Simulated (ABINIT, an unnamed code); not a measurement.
# LiHF2 (R-3m): G0W0 with ABINIT, start to end, part 3 of 3

Aim: the G0W0 gap of LiHF2 (R-3m) on LDA, step by step.

ABINIT 10.8.3.22 (patched build); LDA and many-body steps on it, plane waves. Known limits of the many-body steps: not at the basis limit.

So far. Step 3 (Bands along the symmetry lines): The gap is 8.102 eV, as in the run before at this level. Step 4 (Empty states on the mesh, 4×4×4 mesh, 28 bands): On this mesh the gap is 8.102 eV.

## (5) Screening, 4×4×4 mesh, 24 bands, screening to 98 eV

The RPA dielectric matrix is built and inverted for each q.

This step: RPA screening on LDA, plane waves, norm-conserving pseudopotentials.

Contents of run.abi:

```
acell 3*1.0 Angstrom
rprim 
  1.466983587415 0.846963369091 4.366688724100
  -1.466983587415 0.846963369091 4.366688724100
  0.000000000000 -1.693926738182 4.366688724100
ntypat 3
znucl 3 1 9
natom 4
typat 1 2 3 3
xred 
  0.000000000000 0.000000000000 0.000000000000
  0.500000000000 0.500000000000 0.500000000000
  0.413301880000 0.413301880000 0.413301880000
  0.586698120000 0.586698120000 0.586698120000
pp_dirpath "pseudos"
pseudos "Li.upf, H.upf, F.upf"
ecut 36
ngkpt 4 4 4
nshiftk 1
shiftk 0 0 0
kptopt 1
chksymbreak 0
istwfk *1
occopt 1
irdwfk 1
optdriver 3
nband 24
ecuteps 3.6
inclvkb 2
awtr 1
symchi 1
indata_prefix "in"
outdata_prefix "out"
tmpdata_prefix "tmp"
```

Started as:

```
> abinit run.abi > log
```

Numbers of over 12 decimals in the logs are rounded to 6 here.

Log:

```text
.Version 10.8.3.22 of ABINIT. v10.8.2 released Aug 2026.

 Symmetries : space group R-3 m (#166); Bravais hR (rhombohedral)
[... echo of the input left out ...]
== DATASET  1 ==================================================================
-   mpi_nproc: 1, omp_nthreads: -1 (-1 if OMP is not activated)

--- !DatasetInfo
iteration_state: {dtset: 1, }
dimensions: {natom: 4, nkpt: 13, mband: 24, nsppol: 1, nspinor: 1, nspden: 1, mpw: 2290, }
cutoff_energies: {ecut:  36.0, pawecutdg:  -1.0, }
electrons: {nelect:   1.80000000E+01, charge:   0.00000000E+00, occopt:   1.00000000E+00, tsmear:   1.00000000E-02, }

 SCREENING: Calculation of the susceptibility and dielectric matrices

 Based on a program developped by R.W. Godby, V. Olevano, G. Onida, and L. Reining.
 Incorporated in ABINIT by V. Olevano, G.-M. Rignanese, and M. Torrent.
.Using double precision arithmetic ; gwpc =  8

[... cell and pseudopotentials left out ...]
--------------------------------------------------------------------------------

 ==== K-mesh for the wavefunctions ====
 Number of points in the irreducible wedge :    13
[... list of points left out ...]
 Together with 12 symmetry operations and time-reversal symmetry
 yields    64 points in the full Brillouin Zone.

 ==== Q-mesh for the screening function ====
 Number of points in the irreducible wedge :    13
[... list of points left out ...]
 Together with 12 symmetry operations and time-reversal symmetry
 yields    64 points in the full Brillouin Zone.

 setmesh: FFT mesh size selected  =    32x   32x   32
          total number of points  =        32768

 vcoul_init : cutoff-mode = AUXILIARY_FUNCTION
 q-points for optical limit:   1
     1)      0.000010    0.000020    0.000030

- screening: taking advantage of time-reversal symmetry
- Maximum band index for partially occupied states nbvw = 9
- Remaining bands to be divided among processors   nbcw = 15
- Number of bands treated by each node ~15

 Number of electrons calculated from density =   18.0000; Expected =   18.0000
 average of density, n =  0.081937
 r_s =    1.4283
 omega_plasma =   27.6119 [eV]

 calculating chi0 at frequencies [eV] :
  1    0.000000E+00    0.000000E+00
  2    0.000000E+00    2.761194E+01

--------------------------------------------------------------------------------
  q-point number  1        q = ( 0.000000, 0.000000, 0.000000) [r.l.u.]
--------------------------------------------------------------------------------
[... chi0 elements left out ...]
 For q-point:  0.000010 0.000020 0.000030
  dielectric constant =   1.8797
  dielectric constant without local fields =   1.9405

  Average fulfillment of the sum rule on Im[epsilon] for q-point    1 :     24.75  [%]
[... wings left out ...]
  q-point number  2        q = ( 0.250000, 0.000000, 0.000000) [r.l.u.]
--------------------------------------------------------------------------------
[... chi0 elements left out ...]
  Average fulfillment of the sum rule on Im[epsilon] for q-point    2 :     35.66  [%]

 [... 11 further q-points ...]
```

Numbers from this step:

* ε∞ with local fields, on this mesh, along the program's q direction: 1.880
* the same without local fields: 1.940
* plasma frequency: 27.61 eV
* plane waves in the screening matrix: 73

Local fields lower ε∞ by 3 %.

## (6) Self-energy, 4×4×4 mesh, 24 bands, screening to 98 eV

The self-energy is evaluated for the states that the input lists, and the levels follow from it, in one-shot runs by the linearised quasiparticle equation.

This step: G0W0 on LDA, plane waves, norm-conserving pseudopotentials.

run.abi, as its differences from that of step 5:

```diff
@@ -25,8 +25,17 @@
 irdwfk 1
-optdriver 3
+optdriver 4
 nband 24
+gwcalctyp 0
+ecutsigx 36
+symsigma 1
+nkptgw 2
+kptgw 
+  0.5000000000 0.5000000000 0.5000000000
+  0.0000000000 0.0000000000 0.0000000000
+bdgw 
+  8 11
+  8 11
 ecuteps 3.6
-inclvkb 2
-awtr 1
-symchi 1
+irdscr 1
+ppmodel 1
 indata_prefix "in"
```

Started as:

```
> abinit run.abi > log
```

Log:

```text
.Version 10.8.3.22 of ABINIT. v10.8.2 released Aug 2026.

 Symmetries : space group R-3 m (#166); Bravais hR (rhombohedral)
[... echo of the input left out ...]
== DATASET  1 ==================================================================
-   mpi_nproc: 1, omp_nthreads: -1 (-1 if OMP is not activated)

--- !DatasetInfo
iteration_state: {dtset: 1, }
dimensions: {natom: 4, nkpt: 13, mband: 24, nsppol: 1, nspinor: 1, nspden: 1, mpw: 2290, }
cutoff_energies: {ecut:  36.0, pawecutdg:  -1.0, }
electrons: {nelect:   1.80000000E+01, charge:   0.00000000E+00, occopt:   1.00000000E+00, tsmear:   1.00000000E-02, }

 SIGMA: Calculation of the GW corrections

 Based on a program developped by R.W. Godby, V. Olevano, G. Onida, and L. Reining.
 Incorporated in ABINIT by V. Olevano, G.-M. Rignanese, and M. Torrent.
.Using double precision arithmetic ; gwpc =  8

[... cell and pseudopotentials left out ...]
--------------------------------------------------------------------------------

 ==== K-mesh for the wavefunctions ====
 Number of points in the irreducible wedge :    13
[... list of points left out ...]
 Together with 12 symmetry operations and time-reversal symmetry
 yields    64 points in the full Brillouin Zone.

 ==== Q-mesh for screening function ====
 Number of points in the irreducible wedge :    13
[... list of points left out ...]
 Together with 12 symmetry operations and time-reversal symmetry
 yields    64 points in the full Brillouin Zone.

 vcoul_init : cutoff-mode = AUXILIARY_FUNCTION
 q-points for optical limit:   1
     1)      0.000010    0.000020    0.000030
 setmesh: FFT mesh size selected  =    48x   48x   48
          total number of points  =       110592

 Number of electrons calculated from density =   18.0000; Expected =   18.0000
 average of density, n =  0.081937
 r_s =    1.4283
 omega_plasma =   27.6119 [eV]

 === KS Band Gaps ===
  >>>> For spin  1
   Minimum direct gap =   8.3056 [eV], located at k-point      :   0.0000  0.0000  0.0000
   Fundamental gap    =   8.1022 [eV], Top of valence bands at :   0.5000  0.5000  0.5000
                                       Bottom of conduction at :   0.0000  0.0000  0.0000
 SIGMA fundamental parameters:
 PLASMON POLE MODEL  1
 number of plane-waves for SigmaX                 2267
 number of plane-waves for SigmaC and W             73
 number of plane-waves for wavefunctions          2267
 number of bands                                    24
 number of independent spin polarizations            1
 number of spinorial components                      1
 number of k-points in IBZ                          13
 number of q-points in IBZ                          13
 number of symmetry operations                      12
 number of k-points in BZ                           64
 number of q-points in BZ                           64
 number of frequencies for dSigma/dE                 9
 frequency step for dSigma/dE [eV]                0.25
 number of omega for Sigma on real axis              0
 max omega for Sigma on real axis  [eV]           0.00
 zcut for avoiding poles [eV]                     0.10

 EPSILON^-1 parameters (SCR file):
 dimension of the eps^-1 matrix on file             73
 dimension of the eps^-1 matrix used                73
 number of plane-waves for wavefunctions          2267
 number of bands                                    24
 number of q-points in IBZ                          13
 number of frequencies                               2
 number of real frequencies                          1
 number of imag frequencies                          1

 matrix elements of self-energy operator (all in [eV])

 Perturbative Calculation

--- !SelfEnergy_ee
iteration_state: {dtset: 1, }
kpoint     : [   0.500,    0.500,    0.500, ]
spin       : 1
KS_gap     :    8.980
QP_gap     :   14.184
Delta_QP_KS:    5.204
data: !SigmaeeData |
     Band     E0 <VxcDFT>   SigX SigC(E0)      Z dSigC/dE  Sig(E)    E-E0       E
        8  -2.764 -22.870 -31.005   4.936   0.832  -0.202 -25.531  -2.661  -5.425
        9  -2.764 -22.870 -31.005   4.936   0.832  -0.202 -25.531  -2.661  -5.425
       10   6.216 -10.500  -5.353  -2.322   0.900  -0.111  -7.957   2.543   8.760
       11   9.482 -12.487  -6.738  -2.513   0.892  -0.121  -9.600   2.887  12.369

--- !SelfEnergy_ee
iteration_state: {dtset: 1, }
kpoint     : [   0.000,    0.000,    0.000, ]
spin       : 1
KS_gap     :    8.306
QP_gap     :   13.412
Delta_QP_KS:    5.106
data: !SigmaeeData |
     Band     E0 <VxcDFT>   SigX SigC(E0)      Z dSigC/dE  Sig(E)    E-E0       E
        8  -2.967 -22.668 -30.855   4.937   0.831  -0.203 -25.370  -2.702  -5.670
        9  -2.967 -22.668 -30.855   4.937   0.831  -0.203 -25.370  -2.702  -5.670
       10   5.338 -11.080  -6.071  -2.340   0.901  -0.110  -8.676   2.404   7.742
       11  10.038  -9.600  -3.792  -2.576   0.903  -0.107  -6.681   2.918  12.956

== END DATASET(S) ==============================================================
================================================================================

 -outvars: echo values of variables after computation  --------
           etotal      0.0000000000E+00
            nband          24
             nkpt          13
          spgroup         166
 [... the other variables as echoed above ...]

 Calculation completed.
```

This step gave:

```yaml
g0w0_gap_on_the_points_computed: 13.17 eV
starting_gap_on_the_mesh: 8.102 eV
k_of_the_valence_top: 0.5, 0.5, 0.5
k_of_the_conduction_bottom: 0, 0, 0
z_at_the_valence_top: 0.832
z_at_the_conduction_bottom: 0.901
least_direct_g0w0_gap_on_the_computed_points: 13.41 eV
```

The gap on the mesh goes from 8.10 eV to 13.17 eV, a correction of +5.06 eV.

Limits: finite bands, cutoff and mesh. v1 is the top filled band, c1 the lowest empty one. The levels before and after the correction (eV, zero at the valence-band top of each column):

```tsv
	conduction bottom	valence top
Kohn-Sham	8.10	0.00
G0W0	13.17	0.00
```

```tsv
	level	energy (eV)
Kohn-Sham	(0.5 0.5 0.5) v2-v1	0.000
Kohn-Sham	(0.5 0.5 0.5) c1	8.980
Kohn-Sham	(0.5 0.5 0.5) c2	12.245
Kohn-Sham	Γ v2-v1	-0.203
Kohn-Sham	Γ c1	8.102
Kohn-Sham	Γ c2	12.802
G0W0	(0.5 0.5 0.5) v2-v1	0.000
G0W0	(0.5 0.5 0.5) c1	14.185
G0W0	(0.5 0.5 0.5) c2	17.794
G0W0	Γ v2-v1	-0.245
G0W0	Γ c1	13.167
G0W0	Γ c2	18.381
```

## (8) Outcome

| Item | Value |
| --- | --- |
| LDA gap | 8.10 eV, indirect |
| G0W0 gap on the mesh | 13.17 eV |
| GW settings | 4×4×4 mesh, 24 bands, screening to 98 eV, Godby-Needs plasmon pole |
| known limits | not at the basis limit |

G0W0 moves the gap on the mesh from 8.10 eV to 13.17 eV (+5.06 eV), with Z of 0.83 and 0.90 at the edges. Local fields lower the RPA ε∞ on this mesh from 1.94 to 1.88. Only 2 of the mesh's irreducible points were corrected, so a valley elsewhere could overtake. The dearest step here is «ground state». Bands and cutoff are finite, so the gap is not at the basis limit. The miss can reach some tenths of an eV and take either sign; the mesh is an error of its own. In the G0W0 run levels were corrected at 2 k points alone, so a gap called «on the mesh» is the least over those, and an edge elsewhere would be missed.

[Paths, hosts, dates, memory and timing lines, banners, echoed tables and standing remarks are left out of the program output.]

[Logs are printed without paths, hosts, clocks, repeated set-up lines and the standing remarks that a program may print on its own settings, such as how far it seeks lower states.]

[Runs of the session that timed out or met a known fault of the program may be left out.]

[Hosts, paths, dates, database ids (printed as entryN), source tags and the programs' standing remarks are cut or masked in the printed files.]

[G0W0 gaps are taken among the corrected bands and points alone; a level outside them can change the order at an edge.]

[Where the unnamed code stands beside ABINIT at settings called matched, ABINIT's density can come from a denser mesh and the files from another edition; pairs whose starting gaps differed by over 0.03 eV were left out, so agreement reads better than it is.]
